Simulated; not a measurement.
# TePd (P6_3/mmc): electron–phonon coupling and resistivity

The plan: relax TePd (P6_3/mmc), check its phonons, and, if the lattice is stable, compute its Eliashberg function and ρ(T).

Method: DFT PBEsol, scalar-relativistic, plane waves, PAW.

**What experiment says.**

“PdTe a 4.5K Type II BCS Superconductor” (2014, arxiv:1411.1181) reports for PdTe, by low-temperature heat capacity fit (polycrystalline, solid-state reaction at 750 C): Sommerfeld coefficient γ (normal-state electronic specific heat coefficient) 6.01 mJ/(mol K²).

Most raw output is cut from this account.

**1. Set-up**

It takes space group P6_3/mmc (No. 194, hexagonal). Conventional cell: a = 4.152 Å, b = 4.152 Å, c = 5.672 Å, α = 90.00°, β = 90.00°, γ = 120.00°. Nearest to Te lie 6 Pd at 2.79 Å. Nearest to Pd lie 6 Te at 2.79 Å and 2 Pd at 2.84 Å. Farther neighbours and most contacts between anions are not listed.

**2. Relaxing cell and atoms**

Lattice constant and positions set the bands and the force constants, so the cell is relaxed first.

input.yaml

```yaml
crystal:
  lattice:
    - [4.1521, 0.0, 0.0]
    - [-2.07605, 3.5958240791, 0.0]
    - [0.0, 0.0, 5.6719]
  atoms:
    - { symbol: Te, position: [0.3333333333, 0.6666666667, 0.25] }
    - { symbol: Te, position: [0.6666666667, 0.3333333333, 0.75] }
    - { symbol: Pd, position: [0.0, 0.0, 0.0] }
    - { symbol: Pd, position: [0.0, 0.0, 0.5] }
kpoints:
  mp_grid: { grid: [9, 9, 6] }
hamiltonian:
  xc: pbesol
scf:
  occupations: { method: gaussian, width: 0.1 }
output:
  forces: true
  stress: true
  eigenvalues: true
relax:
  adjacent_minimum: "off"
  f_tol: 0.005
  max_steps: 80
  cell: { stress_tol: 0.05 }
```

The run is started by

```console
$ dft run input.yaml --threads 16 --pin off --max-ram 122880MiB --backend cuda --events-out ev --progress --plain --runs-dir out
```

Wall time 3.6 s (1 × NVIDIA GB200 with 16 threads of Arm Neoverse V2, shared host); peak memory 1.1 GiB; 8.3 s of CPU time.

The steps of the relaxation:

```
step  energy less that of the first step (eV)  largest force component (eV/Å)  pressure (GPa)  volume (Å³)
   1                                   0.0000                          0.0000           -0.88        84.68
   2                                   0.0003                          0.0000            1.48        82.97
   3                                  -0.0041                          0.0000           -0.08        84.07
   4                                  -0.0043                          0.0000            0.02        83.99
  5*                                  -0.0041                          0.0000            0.02        83.99
```

Relaxation steps marked * repeat the geometry before them on a plane-wave basis chosen anew for their cell, so energy and pressure can jump there. Relaxation step 2 was tried and not accepted.

The run keeps the 24 symmetry operations that it works with, so distortions that break them were not tested.

```
conventional cell, symmetrised  before  after  change
                         a (Å)   4.152  4.158  +0.1 %
                         b (Å)   4.152  4.158  +0.1 %
                         c (Å)   5.672  5.610  -1.1 %
              volume (Å³/atom)   21.17  21.00  -0.8 %
```

Numbers from this step:

| Item | Value |
| --- | --- |
| pressure | 0.02274 GPa |
| volume per atom | 21.00 Å³/atom |
| metallic on mesh | yes |
| gap on the k-mesh | 0 eV |

The largest force is now zero by symmetry and the largest stress component 0.025 GPa.

**3. Tight relaxation**

No force is left; the cell is relaxed once more with another smearing and tight thresholds.

input.yaml

```yaml
crystal:
  lattice:
    - [4.1577087945, 0.0, 0.0]
    - [-2.0788543972, 3.6006814376, 0.0]
    - [0.0, 0.0, 5.6104405495]
  atoms:
    - { symbol: Te, position: [0.3333333333, 0.6666666667, 0.25] }
    - { symbol: Te, position: [0.6666666667, 0.3333333333, 0.75] }
    - { symbol: Pd, position: [0.0, 0.0, 0.0] }
    - { symbol: Pd, position: [0.0, 0.0, 0.5] }
kpoints:
  mp_grid: { grid: [9, 9, 6] }
hamiltonian:
  xc: pbesol
scf:
  occupations: { method: methfessel_paxton, width: 0.2 }
output:
  forces: true
  stress: true
  eigenvalues: true
relax:
  adjacent_minimum: "off"
  f_tol: 0.001
  max_steps: 60
  cell: { stress_tol: 0.01 }
```

Wall time 3.1 s (1 × NVIDIA GB200 with 16 threads); peak memory 1.1 GiB; 6.9 s of CPU time.

Little changed from the start: no atom moved by 0.005 Å and no cell edge by 0.1 %.

This step gave:

```yaml
pressure: 3.19e-4 GPa
```

The largest force is now zero by symmetry and the largest stress component 4.3e-4 GPa, small enough for phonons.

**4. Resistivity: q 3×3×2, k 9×9×6, scattering 18×18×12**

Phonons, couplings and the Boltzmann equation in one run.

input.yaml

```yaml
crystal:
  lattice:
    - [4.1573513667, 0.0, 0.0]
    - [-2.0786756833, 3.6003718961, 0.0]
    - [0.0, 0.0, 5.6121897659]
  atoms:
    - { symbol: Te, position: [0.3333333333, 0.6666666667, 0.25] }
    - { symbol: Te, position: [0.6666666667, 0.3333333333, 0.75] }
    - { symbol: Pd, position: [0.0, 0.0, 0.0] }
    - { symbol: Pd, position: [0.0, 0.0, 0.5] }
kpoints:
  mp_grid: { grid: [9, 9, 6] }
hamiltonian:
  xc: pbesol
scf:
  occupations: { method: methfessel_paxton, width: 0.2 }
output:
  eigenvalues: true
phonons:
  method: dfpt
  qmesh: [3, 3, 2]
  temperatures: { t_max: 1000, t_step: 50 }
  qpath:
    path:
      - [[0.0, 0.0, 0.0], [0.5, 0.0, 0.0], [0.33333333, 0.33333333, 0.0], [0.0, 0.0, 0.0], [0.0, 0.0, 0.5], [0.5, 0.0, 0.5], [0.33333333, 0.33333333, 0.5], [0.0, 0.0, 0.5]]
      - [[0.5, 0.0, 0.5], [0.5, 0.0, 0.0]]
    npoints: 6
  electrical_resistivity:
    mesh: [18, 18, 12]
    temperatures: [20.0, 50.0, 80.0, 100.0, 150.0, 200.0, 273.0, 300.0, 400.0, 500.0, 600.0, 800.0]
  superconductivity: { mesh: [18, 18, 12] }
```

Run time: 61 s. Hardware: 1 × NVIDIA GB200 with 16 threads; peak memory 4.7 GiB.

Numbers from this step:

```
zero-point energy                                                              : 0.07917 eV/cell
share of imaginary modes in the plain interpolation between solved wavevectors : 0
highest frequency, solved or plainly interpolated                              : 194.8 cm⁻¹
Debye temperature (second moment)                                              : 210 K
resistivity at 300 K                                                           : 23.47 μΩ cm, mean of the axes
coupling constant λ                                                            : 0.6503
density of states at the Fermi level                                           : 1.187 states/eV a spin and cell
log mean phonon energy ħω_log                                                  : 9.676 meV
transport coupling constant λ_tr                                               : 0.6816, 0.6816, 0.7365 (xx, yy, zz)
Drude plasma energy                                                            : 5.279, 5.279, 6.72 eV (xx, yy, zz)
resistivity times mean free path                                               : 13.83, 13.83, 8.117 × 10⁻¹⁶ Ω m² (xx, yy, zz)
second-moment phonon energy ħω₂                                                : 11.42 meV
```

Resistivity, by row:

```
T (K)  ρ_xx (μΩ cm)    ρ_yy   ρ_zz  ρ by Ziman's lowest order, mean  ρ by relaxation times, mean  within 2 % of the coarser mesh
   20        0.2289  0.2289  0.138                           0.2969                       0.1989                              no
   50         2.747   2.747  1.745                            2.706                        2.335                              no
   80         6.092   6.092  3.947                            5.649                        5.155                              no
  100         8.256   8.256  5.373                            7.559                        6.979                              no
  150         13.31   13.31    8.7                            12.08                        11.23                              no
  200         17.96   17.96  11.77                             16.3                        15.15                              no
  273         24.27   24.27  15.95                             22.1                        20.45                              no
  300          26.5    26.5  17.42                            24.16                        22.31                              no
  400          34.4    34.4  22.66                            31.54                        28.93                              no
  500         41.96   41.96  27.68                            38.63                        35.24                              no
  600         49.33   49.33  32.58                            45.55                         41.4                              no
  800         63.83   63.83  42.22                             59.1                        53.51                              no
```

By its own test the run is not converged in the mesh. λ = 0.650 and 23.5 μΩ cm at 300 K. The run's own test puts 20 % between its two finest meshes on the component of the resistivity at 300 K that moves most, so it is not converged.

(Continued in part 2 of 3.)

[Logs are printed without paths, hosts, clocks, repeated set-up lines and the standing remarks that a program may print on its own settings, such as how far it seeks lower states.]

[Hosts, paths, dates, database ids (printed as entryN), source tags and the programs' standing remarks are cut or masked in the printed files.]
